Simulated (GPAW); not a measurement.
# Monolayer P, strain +4 %: surface electronic structure, part 2 of 2

Wanted: the bands by layer, the work function or ionisation potential, and valence spectra of monolayer P, strain +4 %.

GPAW 26.7.0; DFT, PBEsol, PAW datasets of GPAW, plane waves, scalar-relativistic.

So far, gap on the k-mesh (eV): step 2 (relaxation) 0.961.

### Step 3. Bands by layer

The main run: bands along the zone's path, the DOS and the planar potential.

File run.py:

```python
import json
import numpy as np
from ase import Atoms
from ase.parallel import paropen
from gpaw import GPAW, PW, FermiDirac, Mixer, MixerDif, setup_paths

setup_paths.insert(0, '.')
atoms = Atoms(['P', 'P', 'P', 'P'],
              cell=[[4.554472, 0.0, 0.0], [0.0, 3.449056, 0.0], [0.0, 0.0, 17.130768]],
              scaled_positions=[[0.411304, -0.0, 0.561029], [0.088695, 0.5, 0.561029], [0.911305, 0.5, 0.438971], [0.588696, 0.0, 0.438971]],
              pbc=(True, True, True))
params = dict(mode=PW(420),
              xc='PBEsol',
              kpts={'size': (6, 8, 1), 'gamma': True},
              occupations=FermiDirac(0.02),
              nbands=-8,
              maxiter=200,
              txt='gs.txt',
              mixer=Mixer(0.05, 8, 80))
atoms.calc = calc = GPAW(**params)
atoms.get_potential_energy()
ef = calc.get_fermi_level()
nk, ns = len(calc.get_ibz_k_points()), calc.get_number_of_spins()
out = dict(free=atoms.get_potential_energy(force_consistent=True), ef=ef, nel=calc.get_number_of_electrons(), cell=atoms.cell[:], frac=atoms.get_scaled_positions(wrap=False),
           eig=[[calc.get_eigenvalues(k, s) for k in range(nk)] for s in range(ns)], forces=atoms.get_forces(apply_constraint=False))
out['v'] = calc.get_electrostatic_potential().mean(axis=(0, 1))
out['site_potential'] = calc.get_atomic_electrostatic_potentials()
dos = calc.dos(shift_fermi_level=False)
e = ef + np.arange(-30, 12, 0.05)
out['e'], out['dos'] = e - ef, dos.raw_dos(e, width=0.12)
kpts = [[0.5, 0.0, 0.0], [0.45, 0.0, 0.0], [0.4, 0.0, 0.0], [0.35, 0.0, 0.0], ..., [0.5, 0.035714, 0.0]]  # list cut here
bands = calc.fixed_density(kpts=kpts, symmetry='off', txt='bands.txt', convergence={'bands': -2})
out['band_e'] = [[bands.get_eigenvalues(k, s) for k in range(len(kpts))] for s in range(ns)]
bands.write('bands.gpw', mode='all')
with paropen('out.json', 'w') as f:
    json.dump(out, f, default=lambda a: a.tolist())
```

On the command line:

```
> gpaw-setup -f PBEsol P > setup.log
> OMP_NUM_THREADS=1 mpirun -n 2 gpaw python run.py > run.log
```

Numbers of over 12 decimals in the logs are rounded to 6 here.

The log of the run:

```text
__  _  _
 | _ |_)|_||  |
 |__||  | ||/\| - 26.7.0

units:  Angstrom and eV
cores:  2
OpenMP: True

Versions:

Paths:
        _gpaw.cpython-312-x86_64-linux-gnu.so

Git-hashes:

OMP_NUM_THREADS: 1

Environment variables:
  GPAW_CPUPY:          False
  GPAW_DEBUG:          False
  GPAW_MPI_BACKEND:    cgpaw
  GPAW_MPI_OPTIONS:    None
  GPAW_NO_C_EXTENSION: False
  GPAW_NO_GPU_MPI:     False
  GPAW_TRACE:          False
  GPAW_USE_GPUS:       False

Input parameters:
  mode=PW(ecut=420.0),
  kpts=MonkhorstPack(size=(6, 8, 1), gamma=True),
  maxiter=200,
  mixer=Pulay(name='pulay', nmaxold=8, beta=0.05, weight=80, sigma=0.015, g_ss=None),
  nbands=-8,
  occupations=Occupations(name='fermi-dirac', width=0.02, fixmagmom=False),
  xc=XC(name='PBEsol')

Diagonalizing LCAO Hamiltonian
Converting LCAO to pw mode
   .----------.
  /|          |
 * |          |
 | |          |
 | |          |
 | |          |
 | |          |
 | |          |
 | |          |
 | |          |
 | P          |
 | |  P       |
 | |          |
 | |        P |
 | |   P      |
 | |          |
 | |          |
 | |          |
 | |          |
 | |          |
 | |          |
 | .----------.
 |/          /
 *----------*

Atoms  # Å, Bohr magnetons
|   | symbol |        x |        y |        z |    initial magnetic moments |
|---|--------|----------|----------|----------|-----------------------------|
| 0 |      P | 1.873273 | 0.000000 | 9.610858 | ( 0.0000,  0.0000,  0.0000) |
| 1 |      P | 0.403959 | 1.724528 | 9.610858 | ( 0.0000,  0.0000,  0.0000) |
| 2 |      P | 4.150513 | 1.724528 | 7.519910 | ( 0.0000,  0.0000,  0.0000) |
| 3 |      P | 2.681199 | 0.000000 | 7.519910 | ( 0.0000,  0.0000,  0.0000) |

Unit cell  # Å
| periodic |        x |        y |         z |   lengths |    angles |
|----------|----------|----------|-----------|-----------|-----------|
|      yes | 4.554472 | 0.000000 |  0.000000 |  4.554472 | 90.000000 |
|      yes | 0.000000 | 3.449056 |  0.000000 |  3.449056 | 90.000000 |
|      yes | 0.000000 | 0.000000 | 17.130768 | 17.130768 | 90.000000 |

Number of symmetries: 4
Symmetry operations  # r_c * U_cc + t_c -> r_c
|   | kind |            matrix            |
|---|------|------------------------------|
| 0 |  E   |  1, 0, 0,  0, 1, 0,  0, 0, 1 |
| 1 |  σ   |  1, 0, 0,  0,-1, 0,  0, 0, 1 |
| 2 |  C2  | -1, 0, 0,  0, 1, 0,  0, 0,-1 |
| 3 |  i   | -1, 0, 0,  0,-1, 0,  0, 0,-1 |

BZ-sampling:
  Number of BZ points: 48
  Number of IBZ points: 20

  Monkhorst-Pack size: [6, 8, 1]
  Monkhorst-Pack shift: [0.083333, 0.0625, 0.0]

K-points  # in reciprocal-cell coordinates
|     |                                coordinates |     weight |
|-----|--------------------------------------------|------------|
|   0 | (  0.00000000,   0.00000000,   0.00000000) | 0.02083333 |
|   1 | (  0.00000000,   0.12500000,   0.00000000) | 0.04166667 |
|   2 | (  0.00000000,   0.25000000,   0.00000000) | 0.04166667 |
|   3 | (  0.00000000,   0.37500000,   0.00000000) | 0.04166667 |
|   4 | (  0.00000000,   0.50000000,   0.00000000) | 0.02083333 |
|   5 | (  0.16666667,   0.00000000,   0.00000000) | 0.04166667 |
|   6 | (  0.16666667,   0.12500000,   0.00000000) | 0.08333333 |
|   7 | (  0.16666667,   0.25000000,   0.00000000) | 0.08333333 |
|   8 | (  0.16666667,   0.37500000,   0.00000000) | 0.08333333 |
|   9 | (  0.16666667,   0.50000000,   0.00000000) | 0.04166667 |
| ... |                                            |            |
|  19 | (  0.50000000,   0.50000000,   0.00000000) | 0.02083333 |

Plane wave coefficients: 5305
Cutoff: 420.0 eV

Spin-components: 1 (collinear spins)
Bands:           18
Projectors:      20
Spin-degeneracy: 2
Datatype:        complex128

  Storage: CPU
  Wave functions: 30_556_800 bytes (15_278_400 per core)
  Projectors: 30_556_800 bytes (15_278_400 per core)

Parallelization:
  kpt:    2
  domain: 1
  band:   1

Density:
  Valence electrons: 20.0
  Components: 1
  Grid points: [24 18 81]
  Charge: 0.0  # |e|

Potential:
  Grid points: [24 18 81]

species:
  P:
    name:    Phosphorus
    Z:       15.0
    valence: 5
    core:    10
    charge:  0.0  # [|e|]
    compensation charges:
      type: gauss
      rc: 0.30  # [Å]
      lmax: 2
    cutoffs:
      filter: 1.69  # [Å]
      core: 1.81  # [Å]
    projectors
    | kind |    occ | energy [eV] | rcut [Å] |
    |------|--------|-------------|----------|
    |   3s |  2.000 |     -13.916 |    0.953 |
    |   3p |  3.000 |      -5.479 |    0.953 |
    |    s |        |      13.296 |    0.953 |
    |    p |        |      21.732 |    0.953 |
    |    d |        |       0.000 |    0.953 |

    Using partial waves for P as LCAO basis

Reference energy: -37147.566971  # eV

eigensolver:
  PPCG
  Converge bands: occupied
  niter=2

density mixing:
  Pulay-Mixer
  Linear mixing parameters: 0.05
  Old densities: 8
  Fourier metric: weight=80, sigma=0.015

occupation numbers:
  Fermi-Dirac:
    width: 0.0200  # eV

poisson solver:
  ecut: 3360.0  # eV

xc functional:
  name: PBEsol with 2 nearest neighbor stencil

Initialization done in: 2.818 s

convergence criteria:
- Maximum [total energy] change in last 3 cyles: 0.0005 eV / valence electron
- Maximum integral of absolute [dens]ity change: 0.0001 electrons / valence electron
- Maximum integral of absolute [eigenst]ate change: 4e-08 eV^2 / valence electron
maximum number of iterations: 200

SCF iterations
|iter     |     time |      energy | eigst |  dens |
|---------|----------|-------------|-------|-------|
|iter:   1|          |  -22.649803 | +0.16 |       |
|iter:   2|          |  -22.692697 | -1.37 | -0.99 |
|iter:   3|          |  -22.567767 | -2.45 | -1.03 |
|iter:   4|          |  -22.553865 | -2.77 | -1.40 |
|iter:   5|          |  -22.550258 | -3.57 | -1.97 |
|iter:   6|          |  -22.550085c| -4.28 | -2.17 |
|iter:   7|          |  -22.550057c| -5.28 | -2.95 |
|iter:   8|          |  -22.550052c| -5.76 | -3.10 |
|iter:   9|          |  -22.550057c| -6.18 | -3.27 |
|iter:  10|          |  -22.550058c| -6.43 | -3.49 |
|iter:  11|          |  -22.550058c| -7.13 | -4.02c|
|iter:  12|          |  -22.550058c| -7.74c| -4.29c|

Converged in 12 steps
SCF loop duration: 23.594 s (1.966 s/step)
Energy contributions relative to reference atoms: (reference = -37147.566971)

Energy contributions:
  Kinetic:          16.216182
  Coulomb:         -17.333293
  Zero:             -0.076750
  External:          0.000000
  Xc:              -21.356197
  Entropy:          -0.000000
  Spinorbit:         0.000000
  ----------------------------
  Free energy:     -22.550058
  Extrapolated:    -22.550058

dipole moment: (0.000007, -18.705095, 0.000024)  # |e|*Ang

Fermi level: -1.443
Eigenvalues  # (at kpt = [0.000, 0.000, 0.000])
| band index |      eig [eV] | occ [0-2] |
|------------|---------------|-----------|
|          0 |       -16.695 |     2.000 |
|        ... |               |           |
|          2 |       -11.107 |     2.000 |
|          3 |        -7.406 |     2.000 |
|          4 |        -6.469 |     2.000 |
|          5 |        -6.266 |     2.000 |
|          6 |        -5.754 |     2.000 |
|          7 |        -4.033 |     2.000 |
|          8 |        -3.350 |     2.000 |
|          9 |        -1.895 |     2.000 |
|         10 |        -0.935 |     0.000 |
|         11 |        -0.794 |     0.000 |
|         12 |         0.024 |     0.000 |
|         13 |         0.943 |     0.000 |
|         14 |         2.697 |     0.000 |
|         15 |         2.725 |     0.000 |
|         16 |         3.770 |     0.000 |
|         17 |         3.866 |     0.000 |

Gap: 0.960 eV
Transition (v -> c):
  (s=0, k=0, n=9, [0.00, 0.00, 0.00]) -> (s=0, k=0, n=10, [0.00, 0.00, 0.00])
No difference between direct/indirect transitions

Forces  # eV/Ang
|        x |       y |        z |
|----------|---------|----------|
|  0.00091 | 0.00000 | -0.00368 |  # P    0
| -0.00090 | 0.00000 | -0.00369 |  # P    1
|  0.00090 | 0.00000 |  0.00369 |  # P    2
| -0.00091 | 0.00000 |  0.00368 |  # P    3

Force computation time: 0.201  # s
```

Run time: 83 s. Hardware: 2 MPI ranks of Intel Xeon at 2.80GHz (Skylake/Cascade Lake), shared host; 2.6 min of CPU time.

This step gave:

* Fermi energy: -1.443 eV
* gap on the k-mesh: 0.9600 eV
* ionisation potential, upper face: 5.053 eV
* upper vacuum level less the lowest empty level (Kohn–Sham affinity): 4.093 eV
* ionisation potential, lower face: 5.053 eV

A(k,E), total over k along the path and E. Zero: valence-band maximum.

Values in eV⁻¹, 12 rows by 16 columns, each cell a mean:
```
2.74 0.51 0.18 0.23 0.65 1.88 1.05 1.28 2.02 2.03 1.91 1.50 2.11 2.02 2.63 3.42
0.72 1.85 1.11 1.30 1.59 0.46 1.52 1.23 1.82 0.75 1.87 1.90 1.82 1.99 1.67 0.43
1.95 1.82 2.27 1.69 1.76 1.84 2.11 2.73 1.87 1.76 0.30 0.11 0.07 0.08 0.58 1.96
0.17 0.35 0.69 1.18 0.32 0.23 0.32 0.19 0.35 0.14 0.05 0.04 0.04 0.04 0.06 0.11
0.38 0.98 0.94 0.98 0.98 0.98 0.26 0.07 0.07 0.09 0.11 0.12 0.08 0.07 0.13 0.12
1.25 0.79 1.17 1.02 0.98 1.00 1.11 0.59 0.81 1.87 1.90 1.90 1.90 1.91 1.99 1.93
1.48 1.54 1.03 1.05 0.61 0.24 1.05 2.20 1.54 0.17 0.09 0.08 0.15 0.38 0.52 0.45
3.14 1.78 0.31 0.16 0.56 1.03 1.55 1.41 1.82 1.09 0.09 0.07 1.02 1.79 1.63 3.48
0.14 1.19 2.70 2.14 1.60 1.03 0.36 0.19 0.17 1.10 1.65 1.23 1.05 0.09 1.24 0.29
0.03 0.06 0.24 1.12 2.08 2.06 1.80 1.84 1.90 1.93 2.35 2.80 0.73 1.15 0.84 0.04
0.02 0.06 0.78 0.80 0.46 0.83 0.21 0.08 0.07 0.11 0.12 0.15 1.33 0.92 0.04 0.02
0.01 0.70 0.25 0.03 0.03 0.24 0.49 0.02 0.02 0.03 0.03 0.03 0.04 0.03 0.02 0.01
```
Columns: k along the path (Å⁻¹) from 0 to 3.20; rows upwards: E (eV) from -7.25 to 3.82.

A(k,E), top over k along the path and E. Zero: valence-band maximum.

Values in eV⁻¹, 12 rows by 16 columns, each cell a mean:
```
0.44 0.06 0.02 0.02 0.05 0.17 0.13 0.27 0.44 0.35 0.20 0.10 0.25 0.42 0.49 0.57
0.07 0.27 0.08 0.08 0.11 0.05 0.22 0.17 0.22 0.11 0.33 0.40 0.32 0.18 0.14 0.05
0.23 0.19 0.33 0.26 0.27 0.29 0.29 0.32 0.21 0.19 0.04 0.02 0.01 0.01 0.06 0.23
0.02 0.04 0.07 0.18 0.07 0.03 0.04 0.02 0.04 0.02 0.01 0.01 0.01 0.01 0.01 0.01
0.04 0.12 0.20 0.22 0.23 0.23 0.06 0.01 0.01 0.02 0.02 0.03 0.02 0.01 0.02 0.01
0.11 0.17 0.21 0.17 0.17 0.17 0.23 0.12 0.16 0.39 0.43 0.44 0.42 0.34 0.24 0.18
0.23 0.17 0.08 0.09 0.06 0.03 0.15 0.37 0.28 0.03 0.02 0.02 0.03 0.07 0.10 0.08
0.41 0.17 0.03 0.01 0.05 0.11 0.16 0.15 0.22 0.14 0.01 0.01 0.13 0.29 0.34 0.51
0.02 0.19 0.29 0.18 0.14 0.10 0.04 0.02 0.02 0.13 0.19 0.14 0.12 0.01 0.09 0.03
0.00 0.01 0.03 0.16 0.27 0.23 0.18 0.14 0.14 0.16 0.23 0.30 0.07 0.10 0.06 0.00
0.00 0.01 0.12 0.14 0.08 0.10 0.02 0.01 0.01 0.01 0.01 0.02 0.13 0.08 0.00 0.00
0.00 0.09 0.03 0.00 0.00 0.03 0.05 0.00 0.00 0.00 0.00 0.00 0.00 0.00 0.00 0.00
```
Columns: k along the path (Å⁻¹) from 0 to 3.20; rows upwards: E (eV) from -7.25 to 3.82.

A(k,E), middle over k along the path and E. Zero: valence-band maximum.

Ten even steps from '_' (0.00 eV⁻¹) to '@' (1.27 eV⁻¹), each cell a mean:
```
--::..____________--::..::__..----..__--**++##++====--------
==--..____....__..====....::____..++**==____..----..__--==++
__::==--------==--____--........--____--==++******##==______
______......::::==..__--==__::--____++++::::________--++..__
--::::::==::..::..==--..--##==....++--__________________----
__..--==--====--....::--::..--==**::________________________
____________________________________________________________
__________..----::..________________________________________
__..::..::..______::::______________________________________
::::__::::____________::..__________..::::::..______::++==..
**__....__..........::....::____--==--::....::--====--..--##
..==..__......________..::--**++::__________________________
::++==....____....______..::--::__________________..----::..
@@==--..__________......::--::--++..____________====----++@@
__--++**--..________..--::______..==::________==..______==__
______--**++====------______________----____==..______--..__
________..--====++..____::----::..____::****..______::::____
________________::++**++==++****%%##********::____::==______
__________::==------::::::__________________--++++==________
________::..________..______________________________________
______..____________________________________________________
____..______________________________________________________
```
Columns: k along the path (Å⁻¹) from 0 to 3.20; rows upwards: E (eV) from -7.25 to 3.82.

Peaks of A(k,E) at the labelled points: for each region the eleven nearest the zero at most, each over 6 % of that point's highest, and the highest may be left out; weight and spread sum the levels within three half widths or 0.3 eV, so near peaks share levels. Peaks of the spectral function, the first 40 of 76 rows:

```tsv
point	weight on	E (eV)	A (1/eV)	weight near the peak	rms spread of levels (eV)
X	total	-2.99	9.341	4	0.089
X	total	-2.83	9.25	4	0.089
X	total	-1.35	8	2	0
X	total	1.47	7.899	2	0
X	total	3.11	8.111	2	0
X	total	3.73	8.094	2	0
X	top	-2.81	1.898	0.576	0.072
X	top	-1.35	0.694	0.173	0
X	top	1.47	0.955	0.242	0
X	top	3.11	0.658	0.156	0
X	top	3.73	2.055	0.514	0
X	middle	-2.99	2.047	0.878	0.089
X	middle	-2.83	2.04	0.878	0.089
X	middle	-1.35	2.699	0.676	0
X	middle	1.47	1.146	0.29	0
X	middle	3.11	1.587	0.393	0
X	middle	3.73	1.113	0.273	0
Γ	total	-4.57	4.607	2	0.102
Γ	total	-4.37	4.62	2	0.102
Γ	total	-3.87	4.109	1	0
Γ	total	-2.15	4.012	1	0
Γ	total	-1.45	4.041	1	0
Γ	total	-0.01	4.021	1	0
Γ	total	0.97	5.083	2	0.07
Γ	total	1.09	5.086	2	0.07
Γ	total	1.91	4.067	1	0
Γ	total	2.83	4.027	1	0
Γ	top	-5.51	0.723	0.18	0
Γ	top	-4.57	0.632	0.243	0.1
Γ	top	-4.37	0.481	0.243	0.1
Γ	top	-3.87	0.216	0.05	0
Γ	top	-2.15	0.326	0.08	0
Γ	top	-1.45	0.691	0.172	0
Γ	top	-0.01	0.896	0.225	0
Γ	top	1.09	1.077	0.34	0.063
Γ	top	1.91	0.348	0.084	0
Γ	top	2.83	0.174	0.041	0
Γ	middle	-5.51	1.281	0.319	0
Γ	middle	-4.37	1.334	0.384	0.077
Γ	middle	-3.87	1.089	0.267	0
```

From the valence-band maximum. The planar mean, electrostatic potential by z:

```tsv
z (Å)	planar mean, electrostatic potential (eV)
0.0	5.05
0.5	5.05
1.0	5.05
1.5	5.05
2.0	5.05
2.5	5.05
3.0	5.05
3.5	5.05
4.0	5.05
4.5	5.05
5.0	5.02
5.5	4.92
6.0	4.44
6.5	2.30
7.0	-5.83
7.5	-18.5
8.0	-7.76
8.5	-0.352
9.0	-4.60
9.5	-17.7
10.0	-9.68
10.5	1.04
11.0	4.15
11.5	4.85
12.0	5.01
12.5	5.04
13.0	5.05
13.5	5.05
14.0	5.05
14.5	5.05
15.0	5.05
15.5	5.05
16.0	5.05
16.5	5.05
17.0	5.05
```

The DOS has structure finer than the step of the table below, so its rows give means over 0.5 eV, whole bins alone (the curve runs from -16.1 to 4.65 eV). Peaks (eV: height): -4.95: 4.16, -3.25: 4.30, -1.35: 3.85, 2.15: 4.50, 2.75: 5.52, 3.55: 3.60, 4.55: 4.36.

The DOS by E, zero at the valence-band maximum; means over each step:

```tsv
E (eV)	DOS (states/eV/cell)
-15.5	0
-15.0	0.109
-14.5	0.768
-14.0	0.922
-13.5	1.04
-13.0	1.25
-12.5	1.19
-12.0	1.76
-11.5	0.722
-11.0	0.247
-10.5	0.406
-10.0	0.763
-9.5	1.76
-9.0	1.31
-8.5	0.994
-8.0	0.672
-7.5	0.723
-7.0	0.210
-6.5	0.538
-6.0	0.650
-5.5	2.12
-5.0	2.88
-4.5	1.76
-4.0	1.98
-3.5	2.25
-3.0	3.11
-2.5	1.52
-2.0	1.29
-1.5	3.36
-1.0	2.67
-0.5	0.782
0.0	0.244
0.5	0.00120
1.0	0.916
1.5	2.08
2.0	3.74
2.5	3.60
3.0	3.47
3.5	2.59
4.0	1.63
```

Electrostatic potential energy averaged over the atom's compensation charge by atom:

```tsv
atom	electrostatic potential energy averaged over the atom's compensation charge (eV)
P1	-117
P2	-117
P3	-117
P4	-117
```

States with weight above 0.08 nearest the zero at X of the zone, within the window kept, -7.4 to 3.8 eV (levels that the program groups as degenerate share a row):

```tsv
E (eV)	weight, total	weight, top	weight, middle
-2.99	2.00	0.12	0.44
-2.81	2.00	0.46	0.44
-1.35	2.00	0.17	0.68
1.48	2.00	0.24	0.29
3.11	2.00	0.16	0.39
3.73	2.00	0.51	0.27
```

States with weight above 0.08 nearest the zero at Γ of the zone, within the window kept, -7.4 to 3.8 eV (levels that the program groups as degenerate share a row):

```tsv
E (eV)	weight, total	weight, top	weight, middle
-4.58	1.00	0.14	0.07
-4.37	1.00	0.10	0.32
-3.86	1.00	0.05	0.27
-2.14	1.00	0.08	0.12
-1.46	1.00	0.17	0.10
0.00	1.00	0.23	0.25
0.96	1.00	0.10	0.24
1.10	1.00	0.24	0.14
1.92	1.00	0.08	0.20
2.84	1.00	0.04	0.31
```

States with weight above 0.08 nearest the zero at Y of the zone, within the window kept, -7.4 to 3.8 eV (levels that the program groups as degenerate share a row):

```tsv
E (eV)	weight, total	weight, top	weight, middle
-4.84	2.00	0.14	0.70
-2.69	2.00	0.21	0.43
-1.98	2.00	0.42	0.49
1.29	2.00	0.23	0.44
2.15	2.00	0.23	0.33
3.67	2.00	0.47	0.26
```

States with weight above 0.08 nearest the zero at S of the zone, within the window kept, -7.4 to 3.8 eV (levels that the program groups as degenerate share a row):

```tsv
E (eV)	weight, total	weight, top	weight, middle
-4.86	2.00	0.21	0.48
-4.65	2.00	0.22	0.42
-1.14	2.00	0.46	0.32
2.40	2.00	0.43	0.54
```

The largest force component on a free atom is 0.004 eV/Å, so the atoms are at rest for these settings too.

### Step 4. What came out

```yaml
ionisation_potential: 5.05 eV
electron_affinity_kohn_sham: 4.09 eV
```

**Reading.** The valence top of monolayer P, strain +4 % lies 5.05 eV below the vacuum and the lowest empty level 4.09 eV. The gap on the path is direct at Γ. The strain counts from the parent's lattice, not from this functional's own. The affinity uses the Kohn–Sham gap, which is too small, so the true affinity is lower and the true ionisation potential usually higher.

[Logs are printed without paths, hosts, clocks, repeated set-up lines and the standing remarks that a program may print on its own settings, such as how far it seeks lower states.]

[Hosts, paths, dates, database ids (printed as entryN), source tags and the programs' standing remarks are cut or masked in the printed files.]

[Maps of the electrostatic potential energy from the unnamed code leave out the sawtooth potential of an applied field or a dipole correction, so their vacuum need not be flat; work functions include it.]
